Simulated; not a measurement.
## Magnetic state of CaMn2Bi2 from several starts

A self-consistent run ends on one state, which hangs on the start. Several orders of CaMn2Bi2 are therefore started and their energies compared.

Method: PBE; plane-wave spin-polarised DFT, collinear, PAW, self-consistent single point; PAW set soft_1.

Experimental background.

For CaMn2Bi2, hexagonal Ce2SO2-type (from earlier work, 5 K), “Putative hybridization gap in CaMn2Bi2 under applied pressure” (2019, arxiv:1907.09984) quotes earlier work: moment (ordered Mn moment) 3.85 μB [literature value from an earlier report, quoted in the introduction alongside …].

In doubt: couplings from runs with rigid moments are approximate, which bears on exchange couplings and what follows from them.

## Step 1: Set-up

It takes space group P-3m1 (No. 164, trigonal). Conventional cell: a = 4.626 Å, b = 4.626 Å, c = 7.729 Å, α = 90.00°, β = 90.00°, γ = 120.00°. Nearest to Ca lie 6 Bi at 3.29 Å. Mn has 4 Bi at 2.86 to 2.87 Å nearest. Nearest to Bi lie 4 Mn at 2.86 to 2.87 Å and 3 Ca at 3.29 Å. Farther neighbours are not listed.

As a file:

```cif
data_structure
_symmetry_space_group_name_H-M 'P 1'
_symmetry_Int_Tables_number 1
_cell_length_a 4.6264
_cell_length_b 4.6264
_cell_length_c 7.7288
_cell_angle_alpha 90.000
_cell_angle_beta 90.000
_cell_angle_gamma 120.000
_cell_volume 143.26
loop_
_atom_site_label
_atom_site_type_symbol
_atom_site_fract_x
_atom_site_fract_y
_atom_site_fract_z
_atom_site_occupancy
Ca1 Ca 0.00000 0.00000 0.00000 1
Mn2 Mn 0.66667 0.33333 0.62074 1
Mn3 Mn 0.33333 0.66667 0.37927 1
Bi4 Bi 0.66667 0.33333 0.24881 1
Bi5 Bi 0.33333 0.66667 0.75119 1
```

## Step 2: Order 1, typed as ferro ++

A self-consistent run from these starting moments shows which magnetic state they lead to.

All moments start parallel, the simplest order.

Contents of input.yaml:

```yaml
crystal:
  lattice:
    - [4.6263818529, 0.0, 0.0]
    - [-2.3131909265, 4.0065642123, 0.0]
    - [0.0, 0.0, 7.728792]
  atoms:
    - { symbol: Ca, position: [0.0, 0.0, 0.0] }
    - { symbol: Mn, position: [0.66666667, 0.33333333, 0.620735], spin: 3.5 }
    - { symbol: Mn, position: [0.33333333, 0.66666667, 0.379265], spin: 3.5 }
    - { symbol: Bi, position: [0.66666667, 0.33333333, 0.248809] }
    - { symbol: Bi, position: [0.33333333, 0.66666667, 0.751191] }
magnetization:
  spin_polarized: true
kpoints:
  mp_grid: { grid: [8, 8, 4] }
hamiltonian:
  xc: pbe
  pseudopotentials: { kind: paw, paw: { folder: soft_1 } }
scf:
  occupations: { method: fermi_dirac, width: 0.05 }
  lower_state_search: "off"
checkpoint:
  write: ground.run
  compress: false
  write_wavefunctions: false
  write_every: 100000
```

The run is started by

```console
$ dft run input.yaml --threads 4 --pin off --max-ram 8192MiB --backend cpu --events-out ev --progress --plain --runs-dir out
```

Numbers of over 12 decimals in the logs are rounded to 6 here.

Log:

```text
Engine: dft, x86_64-unknown-linux-gnu
Pseudopotentials: kind: paw
Pseudopotential: Ca, paw, valence charge 10, recommended cutoff 420 eV (normal), soft_1/Ca.paw
Pseudopotential: Mn, paw, valence charge 15, recommended cutoff 420 eV (normal), soft_1/Mn.paw
Pseudopotential: Bi, paw, valence charge 15, recommended cutoff 420 eV (normal), soft_1/Bi.paw
Functional definition: PBE
  parameter kappa = 0.804
  parameter beta = 0.066725
  exchange = pbe_x(kappa = kappa, mu = beta*pi^2/3)
  correlation = pbe_c(beta = beta)
Crystal: 5 atoms, lattice volume = 143.260 Å³
Basis set: ecut = 420 eV, 2791 PW (Γ)
Bands: 47, of which v1, the nominal top of the filled ones, is band 35 counted from 1 (34 counted from 0)
Symmetry: 12 space group operations
Space group: P-3m1 (ITA 164), of the structure as read, at distance tolerance 5.2e-5 Å
Magnetic group: BNS 164.85 (UNI 1315), of the structure as read, at distance tolerance 5.2e-5 Å
k-points: 35 of 256
Non-local potential: Ca, projectors of the file, l = 0: 3, l = 1: 2, l = 2: 2
Non-local potential: Mn, projectors of the file, l = 0: 3, l = 1: 2, l = 2: 3, l = 3: 1
Non-local potential: Bi, projectors of the file, l = 0: 2, l = 1: 2, l = 2: 2, l = 3: 1
PAW form: soft (Blöchl's): semilocal exchange-correlation on the pseudo side does not see the compensation charge
PAW one-centre angular grid: Ca, 110 points (default); XC on 64 Gauss nodes
PAW one-centre angular grid: Mn, 590 points (default); XC on 64 Gauss nodes
PAW one-centre angular grid: Bi, 590 points (default); XC on 64 Gauss nodes
Initial density: superposition of atomic densities (chi_scale 0.1, normalization cell, long waves kept (reshape's long-wave potential 0.06 eV rms))
Starting moments: Σ|m| = 7 μB on 2 of 5 sites
Initial wavefunctions: pseudopotential atomic-orbital guess
Functional: x = pbe(κ = 0.804, μ = 0.219515), c = pbe(β = 0.066725)
SCF iter   1: F=—  HF=-34415.446661 eV  |F-HF|=—  |Δ(HF+E_count)|=         —  Δρ=6.90e-2 (↑5.89e-2 ↓6.90e-2)  dr2=2.78e1  dr2_m=9.64e-2  M=5.875 μB ∫|m|=6.662 μB  β_m=0.30  ethr=3.10e-3  ⟨swp⟩=9.8  Hψ=15114  notcnv=0  defer=3
preconditioner: auto → Kerker (q_TF=auto, 2.421 Å⁻¹)  [metal: Δε(μ)=0.018 eV  Ē_g=12.538 eV  σ=0.050 eV  W_gap=0.09  n_scr=34 (ndim 8)  ℏωp=21.0 eV  f_vac=0.005  D(μ)=7.01/eV (n_scr^D=66)]
spin=Collinear: Kerker preconditioning applied to the charge; magnetization (m = ρ↑ − ρ↓) channel mixes plain (no charge-response kernel on spin).
SCF iter   2: F=—  HF=-34413.483622 eV  |F-HF|=—  |Δ(HF+E_count)|=    1.96e0  Δρ=5.01e-2 (↑1.89e-2 ↓5.01e-2)  dr2=7.30e0  dr2_m=1.07e0  M=8.657 μB ∫|m|=8.806 μB  β_m=0.30  ethr=3.10e-3  ⟨swp⟩=3.0  Hψ=7512  notcnv=0  defer=150
Mixer restart at iter 2: flushing history
spin-set hold released at iteration 2 (the charge has settled, or the pull on large starting moments outlasts its swing): the magnetisation degrees of freedom join the quasi-Newton model from the next iteration; the mixer history was flushed
SCF iter   3: F=—  HF=-34412.817902 eV  |F-HF|=—  |Δ(HF+E_count)|=   6.66e-1  Δρ=2.58e-2 (↑2.58e-2 ↓1.71e-2)  dr2=1.07e0  dr2_m=5.09e-1  M=8.343 μB ∫|m|=8.539 μB  β_m=0.36  ethr=3.10e-3  ⟨swp⟩=3.2  Hψ=6092  notcnv=0  defer=115
SCF iter   4: F=—  HF=-34412.762870 eV  |F-HF|=—  |Δ(HF+E_count)|=   5.50e-2  Δρ=2.09e-2 (↑1.50e-2 ↓2.09e-2)  dr2=7.46e-1  dr2_m=3.81e-1  M=8.784 μB ∫|m|=8.929 μB  β_m=0.31  ethr=1.52e-3  ⟨swp⟩=2.5  Hψ=4131  notcnv=0  defer=120
SCF iter   5: F=—  HF=-34412.787481 eV  |F-HF|=—  |Δ(HF+E_count)|=   2.46e-2  Δρ=1.05e-2 (↑8.38e-3 ↓1.05e-2)  dr2=2.66e-1  dr2_m=1.06e-1  M=9.062 μB ∫|m|=9.181 μB  β_m=0.62  ethr=1.07e-3  ⟨swp⟩=2.8  Hψ=4598  notcnv=0  defer=124
SCF iter   6: F=—  HF=-34412.791097 eV  |F-HF|=—  |Δ(HF+E_count)|=   3.62e-3  Δρ=3.43e-3 (↑3.43e-3 ↓1.42e-3)  dr2=7.46e-2  dr2_m=2.72e-3  M=9.282 μB ∫|m|=9.393 μB  β_m=0.60  ethr=3.79e-4  ⟨swp⟩=3.1  Hψ=4752  notcnv=0  defer=136
SCF iter   7: F=—  HF=-34412.787954 eV  |F-HF|=—  |Δ(HF+E_count)|=   3.14e-3  Δρ=1.12e-3 (↑7.01e-4 ↓1.12e-3)  dr2=2.20e-2  dr2_m=2.76e-4  M=9.183 μB ∫|m|=9.302 μB  β_m=0.70  ethr=1.07e-4  ⟨swp⟩=2.0  Hψ=3912  notcnv=0  defer=138
SCF iter   8: F=—  HF=-34412.785993 eV  |F-HF|=—  |Δ(HF+E_count)|=   1.96e-3  Δρ=8.89e-4 (↑4.32e-4 ↓8.89e-4)  dr2=1.45e-3  dr2_m=4.91e-4  M=9.145 μB ∫|m|=9.272 μB  β_m=0.85  ethr=3.15e-5  ⟨swp⟩=2.1  Hψ=4307  notcnv=0  defer=139
SCF iter   9: F=—  HF=-34412.786191 eV  |F-HF|=—  |Δ(HF+E_count)|=   1.98e-4  Δρ=3.91e-4 (↑1.40e-4 ↓3.91e-4)  dr2=4.71e-4  dr2_m=3.69e-5  M=9.147 μB ∫|m|=9.274 μB  β_m=0.93  ethr=2.07e-6  ⟨swp⟩=2.0  Hψ=3921  notcnv=0  defer=139
SCF iter  10: F=—  HF=-34412.786234 eV  |F-HF|=—  |Δ(HF+E_count)|=   4.32e-5  Δρ=6.17e-5 (↑5.45e-5 ↓6.17e-5)  dr2=4.53e-5  dr2_m=1.15e-6  M=9.144 μB ∫|m|=9.271 μB  β_m=0.96  ethr=6.72e-7  ⟨swp⟩=2.0  Hψ=3708  notcnv=0  defer=139
SCF iter  11: F=—  HF=-34412.786261 eV  |F-HF|=—  |Δ(HF+E_count)|=   2.72e-5  Δρ=2.62e-5 (↑2.62e-5 ↓2.16e-5)  dr2=4.33e-6  dr2_m=3.64e-7  M=9.144 μB ∫|m|=9.271 μB  β_m=0.98  ethr=6.47e-8  ⟨swp⟩=2.0  Hψ=4040  notcnv=0  defer=139
SCF iter  12: F=—  HF=-34412.786264 eV  |F-HF|=—  |Δ(HF+E_count)|=   3.08e-6  Δρ=2.68e-5 (↑7.45e-6 ↓2.68e-5)  dr2=1.54e-6  dr2_m=3.08e-7  M=9.145 μB ∫|m|=9.272 μB  β_m=0.97  ethr=6.18e-9  ⟨swp⟩=2.0  Hψ=4068  notcnv=0  defer=139
SCF iter  13: F=—  HF=-34412.786264 eV  |F-HF|=—  |Δ(HF+E_count)|=   3.20e-8  Δρ=6.14e-6 (↑1.69e-6 ↓6.14e-6)  dr2=1.39e-7  dr2_m=1.02e-8  M=9.145 μB ∫|m|=9.272 μB  β_m=0.98  ethr=2.19e-9  ⟨swp⟩=2.0  Hψ=3891  notcnv=0  defer=139
iter 14 met the thresholds in force, and the SCF goes on: an eigenvalue changes by 0.96 meV, over its tolerance of 0.50 meV (output.eigenvalues, Limitations)
SCF iter  14: F=-34412.786264 eV  HF=-34412.786264 eV  |F-HF|=4.40e-8  |Δ(HF+E_count)|=   1.75e-9  Δρ=2.71e-6 (↑2.16e-6 ↓2.71e-6)  dr2=5.14e-8  dr2_m=3.34e-10  M=9.145 μB ∫|m|=9.272 μB  β_m=0.96  ethr=1.43e-10  ⟨swp⟩=2.0  Hψ=6001  notcnv=0
SCF iter  15: F=-34412.786264 eV  HF=-34412.786264 eV  |F-HF|=5.56e-9  |Δ(HF+E_count)|=   2.07e-9  Δρ=1.21e-6 (↑8.42e-7 ↓1.21e-6)  dr2=6.81e-9  dr2_m=1.13e-10  M=9.145 μB ∫|m|=9.272 μB  ethr=7.34e-11  ⟨swp⟩=1.0  Hψ=7487  notcnv=0
SCF 1 converged in 15 iterations: F = -34412.786264 eV  dr2 = 6.81e-9
  greatest PAW one-centre occupation: 1.000 electrons in one spin orbital (limit 2), on the Mn atom at site 2 (counted from 0), in its partial waves of l = 0
SCF converged after 15 iterations
an eigenvalue changed by more than its tolerance at an iteration that met the thresholds in force, so the SCF went on 1 time: the last check found none over its tolerance
Magnetization: 9.1451 μB (39.5725 up, 30.4275 down)
Absolute magnetization: 9.2813 μB (∫|ρ↑−ρ↓|, with the PAW one-centre terms)
Spin contamination: 0.1690 ħ² per cell (⟨S²⟩ above its minimum at these occupations)
Per-site moments (μB) at R_I (Å): [(0.071822, 1.357643), (4.180359, 1.177691), (4.180359, 1.177691), (-0.010055, 1.177691), (-0.010055, 1.177691)]
Free energy (F): -34412.786264 eV
Harris-Foulkes:  -34412.786264 eV  (|F-HF|=5.56e-9)
Internal energy: -34412.751721 eV  (E = F + TS)
E sigma→0 (E₀):  -34412.768992 eV
Entropy (-TS):   -0.034543 eV (-6.909 meV/atom)
Fermi energy:    9.211828 eV
--- Per-component energies (eV) ---
  E_band       = -1018.747769
  E_kinetic    = 1391.738227
  E_local      = -9449.569507  (includes V_loc(G=0)·N_el)
  E_nonlocal   = 1838.562728
  E_hartree    = 3636.471411
  E_xc         = -640.739400
  E_vxc        = -689.163980  (∫ρ·V_xc dr)
  E_paw        = -24861.596497  (= ΣΔE_a)
  E_vpaw       = -1383.254068  (= ΣTr[D̂ρ^β])
  E_aug_tail   = 0.000625  (compensation charges beyond the density's cutoff)
  E_ewald      = -6327.619307
  E_smearing   = -0.034543  (= −TS)
  E_closure    = 0.000000  (closes the sum)
  Σ components = -34412.786264   (vs F -34412.786264, Δ=0.00e0)
```

Run time: 5.9 s. Hardware: 4 threads of Intel Xeon Platinum 8488C (Sapphire Rapids), shared host; peak memory 0.72 GiB; 23 s of CPU time.

Site moment by atom:

```csv
atom,site moment (μB)
Ca1,0.07
Mn2,4.18
Mn3,4.18
Bi4,-0.01
Bi5,-0.01
```

The run ends ferromagnetic, with moments up to 4.18 μB.

## Step 3: Run 2 (antiferro q=(0,1/2,0) +−−+)

Wavevectors q are in fractions of the reciprocal vectors of the first cell as typed.

Opposed moments come next; the k mesh has the same density, so that energies compare.

This order needs a doubled cell of 10 atoms.

input.yaml, the sections that differ from step 2:

```yaml
crystal:
  lattice:
    - [4.6263818529, 0.0, 0.0]
    - [-4.626381853, 8.0131284246, 0.0]
    - [0.0, 0.0, 7.728792]
  atoms:
    - { symbol: Ca, position: [0.0, 0.0, 0.0] }
    - { symbol: Ca, position: [0.0, 0.5, 0.0] }
    - { symbol: Mn, position: [0.66666667, 0.166666665, 0.620735], spin: 3.5 }
    - { symbol: Mn, position: [0.66666667, 0.666666665, 0.620735], spin: -3.5 }
    - { symbol: Mn, position: [0.33333333, 0.333333335, 0.379265], spin: -3.5 }
    - { symbol: Mn, position: [0.33333333, 0.833333335, 0.379265], spin: 3.5 }
    - { symbol: Bi, position: [0.66666667, 0.166666665, 0.248809] }
    - { symbol: Bi, position: [0.66666667, 0.666666665, 0.248809] }
    - { symbol: Bi, position: [0.33333333, 0.333333335, 0.751191] }
    - { symbol: Bi, position: [0.33333333, 0.833333335, 0.751191] }
kpoints:
  mp_grid: { grid: [8, 4, 4] }
# magnetization, hamiltonian, scf, checkpoint: as in step 2
```

Log:

```text
[...]
Crystal: 10 atoms, lattice volume = 286.520 Å³
Basis set: ecut = 420 eV, 5585 PW (Γ)
Bands: 93, of which v1, the nominal top of the filled ones, is band 70 counted from 1 (69 counted from 0)
Symmetry: 4 space group operations
[...]
k-points: 46 of 128
[...]
Starting moments: Σ|m| = 14 μB on 4 of 10 sites
Starting magnetic order: antiferromagnet; a translation exchanges its spin sublattices: spin-degenerate at every k-point
[...]
SCF iter   1: F=—  HF=-68831.050299 eV  |F-HF|=—  |Δ(HF+E_count)|=         —  Δρ=5.97e-2 (↑5.97e-2 ↓5.97e-2)  dr2=4.72e1  dr2_m=5.98e-2  M=0.000 μB ∫|m|=13.643 μB  β_m=0.30  ethr=3.10e-3  ⟨swp⟩=7.7  Hψ=18753  notcnv=0  defer=55
[...]
SCF iter  13: F=-68826.459381 eV  HF=-68826.459381 eV  |F-HF|=1.29e-8  |Δ(HF+E_count)|=   1.24e-7  Δρ=1.10e-6 (↑1.10e-6 ↓1.10e-6)  dr2=4.54e-8  dr2_m=2.42e-10  M=0.000 μB ∫|m|=17.803 μB  ethr=7.14e-11  ⟨swp⟩=1.4  Hψ=9340  notcnv=0
SCF 1 converged in 13 iterations: F = -68826.459381 eV  dr2 = 4.54e-8
[...]
SCF converged after 13 iterations
Magnetization: 0.0000 μB (70.0000 up, 70.0000 down)
Absolute magnetization: 17.8297 μB (∫|ρ↑−ρ↓|, with the PAW one-centre terms)
[...]
Per-site moments (μB) at R_I (Å): [(0.00172128, 1.357643), (-0.00172128, 1.357643), (4.093366, 1.177691), (-4.093366, 1.177691), (-4.093366, 1.177691), (4.093366, 1.177691), (0.000817264, 1.177691), (-0.000817264, 1.177691), (-0.000817264, 1.177691), (0.000817264, 1.177691)]
Free energy (F): -68826.459381 eV
[...]
Internal energy: -68826.458610 eV  (E = F + TS)
E sigma→0 (E₀):  -68826.458996 eV
Entropy (-TS):   -0.000771 eV (-0.077 meV/atom)
Fermi energy:    9.113161 eV
[...]
```

It took 14 s on 4 threads; peak memory 1.8 GiB; 53 s of CPU time.

Site moment by atom:

```csv
atom,site moment (μB)
Ca1,0.00
Ca2,0.00
Mn3,4.09
Mn4,-4.09
Mn5,-4.09
Mn6,4.09
Bi7,0.00
Bi8,0.00
Bi9,0.00
Bi10,0.00
```

The run ends antiferromagnetic, with moments up to 4.09 μB, 88.7 meV an atom below the first run in free energy.

## Step 4: Run 3 (antiferro q=(0,0,1/2) +−−+)

The density is converged from the given moments; the state reached depends on that start.

This order needs a doubled cell of 10 atoms.

This run holds the same structure in another cell (b 9.253 → 4.626 Å, c 7.729 → 15.458 Å).

input.yaml, the sections that differ from step 3:

```yaml
crystal:
  lattice:
    - [4.6263818529, 0.0, 0.0]
    - [-2.3131909265, 4.0065642123, 0.0]
    - [0.0, 0.0, 15.457584]
  atoms:
    - { symbol: Ca, position: [0.0, 0.0, 0.0] }
    - { symbol: Ca, position: [0.0, 0.0, 0.5] }
    - { symbol: Mn, position: [0.66666667, 0.33333333, 0.3103675], spin: 3.5 }
    - { symbol: Mn, position: [0.66666667, 0.33333333, 0.8103675], spin: -3.5 }
    - { symbol: Mn, position: [0.33333333, 0.66666667, 0.1896325], spin: -3.5 }
    - { symbol: Mn, position: [0.33333333, 0.66666667, 0.6896325], spin: 3.5 }
    - { symbol: Bi, position: [0.66666667, 0.33333333, 0.1244045] }
    - { symbol: Bi, position: [0.66666667, 0.33333333, 0.6244045] }
    - { symbol: Bi, position: [0.33333333, 0.66666667, 0.3755955] }
    - { symbol: Bi, position: [0.33333333, 0.66666667, 0.8755955] }
kpoints:
  mp_grid: { grid: [8, 8, 2] }
# magnetization, hamiltonian, scf, checkpoint: as in step 3
```

Log:

```text
[...]
Crystal: 10 atoms, lattice volume = 286.520 Å³
Basis set: ecut = 420 eV, 5613 PW (Γ)
Bands: 93, of which v1, the nominal top of the filled ones, is band 70 counted from 1 (69 counted from 0)
Symmetry: 12 space group operations
[...]
k-points: 20 of 128
[...]
Starting moments: Σ|m| = 14 μB on 4 of 10 sites
[...]
Per-site moments (μB) at R_I (Å): [(-0.015532, 1.357643), (0.015532, 1.357643), (4.116816, 1.177691), (-4.116816, 1.177691), (-4.116816, 1.177691), (4.116816, 1.177691), (-0.001168, 1.177691), (0.001168, 1.177691), (0.001168, 1.177691), (-0.001168, 1.177691)]
Free energy (F): -68826.533813 eV
[...]
Internal energy: -68826.517463 eV  (E = F + TS)
E sigma→0 (E₀):  -68826.525638 eV
Entropy (-TS):   -0.016350 eV (-1.635 meV/atom)
Fermi energy:    9.345879 eV
[...]
[key lines of the parts left out:]
SCF converged after 13 iterations
Magnetization: 0.0000 μB (70.0000 up, 70.0000 down)
```

Run time: 6 s. Hardware: 4 threads; peak memory 1.3 GiB; 23 s of CPU time.

Site moment by atom:

```csv
atom,site moment (μB)
Ca1,-0.02
Ca2,0.02
Mn3,4.12
Mn4,-4.12
Mn5,-4.12
Mn6,4.12
Bi7,0.00
Bi8,0.00
Bi9,0.00
Bi10,0.00
```

The run ends antiferromagnetic, with moments up to 4.12 μB, 96.1 meV an atom below the first run in free energy.

## Step 5: Order 4, typed as antiferro q=(0,0,1/2) +−+−

This order needs a doubled cell of 10 atoms.

input.yaml: that of step 4 with these lines changed.

```diff
@@ -10,4 +10,4 @@
     - { symbol: Mn, position: [0.66666667, 0.33333333, 0.8103675], spin: -3.5 }
-    - { symbol: Mn, position: [0.33333333, 0.66666667, 0.1896325], spin: -3.5 }
-    - { symbol: Mn, position: [0.33333333, 0.66666667, 0.6896325], spin: 3.5 }
+    - { symbol: Mn, position: [0.33333333, 0.66666667, 0.1896325], spin: 3.5 }
+    - { symbol: Mn, position: [0.33333333, 0.66666667, 0.6896325], spin: -3.5 }
     - { symbol: Bi, position: [0.66666667, 0.33333333, 0.1244045] }
```

Log:

```text
[...]
Crystal: 10 atoms, lattice volume = 286.520 Å³
Basis set: ecut = 420 eV, 5613 PW (Γ)
Bands: 93, of which v1, the nominal top of the filled ones, is band 70 counted from 1 (69 counted from 0)
Symmetry: 12 space group operations
[...]
k-points: 20 of 128
[...]
Starting moments: Σ|m| = 14 μB on 4 of 10 sites
[...]
Free energy (F): -68825.638618 eV
[...]
Internal energy: -68825.573248 eV  (E = F + TS)
E sigma→0 (E₀):  -68825.605933 eV
Entropy (-TS):   -0.065370 eV (-6.537 meV/atom)
Fermi energy:    9.213975 eV
[...]
[key lines of the parts left out:]
SCF converged after 14 iterations
Magnetization: 0.0000 μB (70.0000 up, 70.0000 down)
```

Run time: 6.9 s. Hardware: 4 threads; peak memory 1.3 GiB; 26 s of CPU time.

The run ends antiferromagnetic, with moments up to 4.16 μB, 6.61 meV an atom below the first run in free energy.

## Step 6: The states side by side

Lowest of the starts tried; no proof of the ground state. Ranking, by row:

```csv
typed order,final state,order kept,energy over the lowest (meV an atom),energy (meV a magnetic atom),largest moment (μB),net moment (μB a cell),atoms
"antiferro q=(0,0,1/2) +--+",antiferromagnetic,yes,0,0,4.117,0,10
"antiferro q=(0,1/2,0) +--+",antiferromagnetic,yes,7.443,18.61,4.093,0,10
"antiferro q=(0,0,1/2) +-+-",antiferromagnetic,yes,89.52,223.8,4.165,0,10
ferro ++,ferromagnetic,yes,96.13,240.3,4.18,9.145,5
```

## Step 7: Check by the couplings

Couplings from a run on the lowest state (rigid moments), the nearest shells, then any above a tenth of the largest J:

```csv
pair,distance (Å),mean J (meV),range within the shell (meV)
Mn–Mn,3.26,-32.9,0
Mn–Mn,4.63,-6.86,0
Mn–Mn,5.66,-1.39,0
Mn–Mn,6.44,-0.232,0
Mn–Mn,7.31,0.311,0
Mn–Mn,7.73,0.0426,0
Mn–Mn,7.93,-1.69,0
Mn–Mn,8.01,0.175,0
```

With E = −Σ J e·e over ordered pairs, summed pair by pair out to 11.79 Å, the orders cost (meV a magnetic atom):

```csv
typed order,self-consistent,from the couplings
"antiferro q=(0,0,1/2) +--+",0.0,0.0
"antiferro q=(0,1/2,0) +--+",18.6,18.4
"antiferro q=(0,0,1/2) +-+-",223.8,186.1
ferro ++,240.3,207.9
```

## Step 8: Outcome

```
lowest state found                : antiferromagnetic (typed antiferro q=(0,0,1/2) +−−+)
largest site moment in that state : 4.12 μB
net moment a cell in that state   : 0 μB
next state                        : antiferromagnetic, 18.6 meV a magnetic atom higher
```

**Reading.** Of the runs that finished, the antiferromagnetic state from the start «antiferro q=(0,0,1/2) +−−+» lies lowest, with moments up to 4.12 μB, 19 meV a magnetic atom below the next, another antiferromagnetic state. The moments on Mn change by no more than 3 % between the orders, so they keep their size. A coupling run on the lowest state with moments reads a negative rotation (-33 meV a cell at q = (0.00, 0.00, 0.00) of its cell, a point of a coarse mesh), so another order, collinear or not, may lie lower; for orders in the ranking the self-consistent energies outweigh this reading. The couplings rank the orders as the self-consistent runs do; the largest miss is 37.7 meV, on an order at 224 meV.

**Limits.** Only free energies at a smearing of 0.05 eV are compared; with states at the Fermi level the differences shift at zero width. Only 4 distinct end states were reached, which is no proof of the ground state: further patterns and wavevectors are not in the ranking. Computed site moments are spin alone, inside a sphere; measured ones hold the orbital part as well. The cell is a computed entry of a database, at its computed volume; whether it is the phase that this substance takes at low temperature was not checked, so the results belong to this structure alone. The program's own search for lower states was off in the run that this rests on.

Computed beside measured:

| quantity | measured | PBE |
| --- | --- | --- |
| moment (Mn) (μB) | 3.85 | 4.12 (+6.9 %) |

Measured values from arxiv:1907.09984 (2019).

Verdict: The moment is off by +6.9 %. No cell relaxation is part of this session.

[Logs and program files are shortened in this print: banners, set-up blocks, solver, clock and traceback lines can be left out without a mark of their own.]

[Logs are printed without paths, hosts, clocks, repeated set-up lines and the standing remarks that a program may print on its own settings, such as how far it seeks lower states.]

[Hosts, paths, dates, database ids (printed as entryN), source tags and the programs' standing remarks are cut or masked in the printed files.]

[Where a cell is said to come from a database of computed structures, the database is the Materials Project.]
